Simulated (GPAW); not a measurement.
Cl (Cmce), treated twice.

```cif
data_structure
_symmetry_space_group_name_H-M 'P 1'
_symmetry_Int_Tables_number 1
_cell_length_a 3.8670
_cell_length_b 3.8670
_cell_length_c 8.2100
_cell_angle_alpha 90.000
_cell_angle_beta 90.000
_cell_angle_gamma 71.161
_cell_volume 116.19
loop_
_atom_site_label
_atom_site_type_symbol
_atom_site_fract_x
_atom_site_fract_y
_atom_site_fract_z
_atom_site_occupancy
Cl1 Cl 0.87000 0.13000 0.10000 1
Cl2 Cl 0.63000 0.37000 0.60000 1
Cl3 Cl 0.13000 0.87000 0.90000 1
Cl4 Cl 0.37000 0.63000 0.40000 1
```

The cell and positions come from the Crystallography Open Database and are kept as given unless a step says otherwise.

The first (GPAW, G0W0 on PBE, PAW, 4×4×2 mesh, 66 bands, screening to 40 eV, Godby-Needs plasmon pole) moved the gap on the mesh from 2.49 eV to 5.66 eV.

What gap does the second give (GPAW, G0W0 with rALDA vertex on PBE, PAW, 4×4×2 mesh, 31 bands, screening to 24 eV, Godby-Needs plasmon pole)?

6.09 eV, that is +0.43 eV from the first. 

These stock PAW sets were not made for GW.

In the G0W0 with rALDA vertex run levels were corrected at 2 k points alone, so a gap called «on the mesh» is the least over those, and an edge elsewhere would be missed.

Wall times in the study that this comes from, which may hold more runs than are used here (GPAW, PBE, Cl, 4 atoms, k-mesh 4×4×2, cutoff 450 eV), all on 4 MPI ranks of Intel Xeon Platinum 8375C at 2.90GHz (Ice Lake), shared host:

| run | bands | screening cutoff | frequencies | wall time |
| --- | --- | --- | --- | --- |
| states at fixed density | 76 | – | – | 15 s |
| GW | 66 | 40 eV | plasmon pole | 89 s |
| GW | 31 | 24 eV | plasmon pole | 25 s |

Each time is that of one step. Some steps read the files of earlier runs, which need not all be listed here.

[Paths, hosts, dates, memory and timing lines, banners, echoed tables and standing remarks are left out of the program output.]

[Logs are printed without paths, hosts, clocks, repeated set-up lines and the standing remarks that a program may print on its own settings, such as how far it seeks lower states.]

[Runs of the session that timed out or met a known fault of the program may be left out.]

[Hosts, paths, dates, database ids (printed as entryN), source tags and the programs' standing remarks are cut or masked in the printed files.]
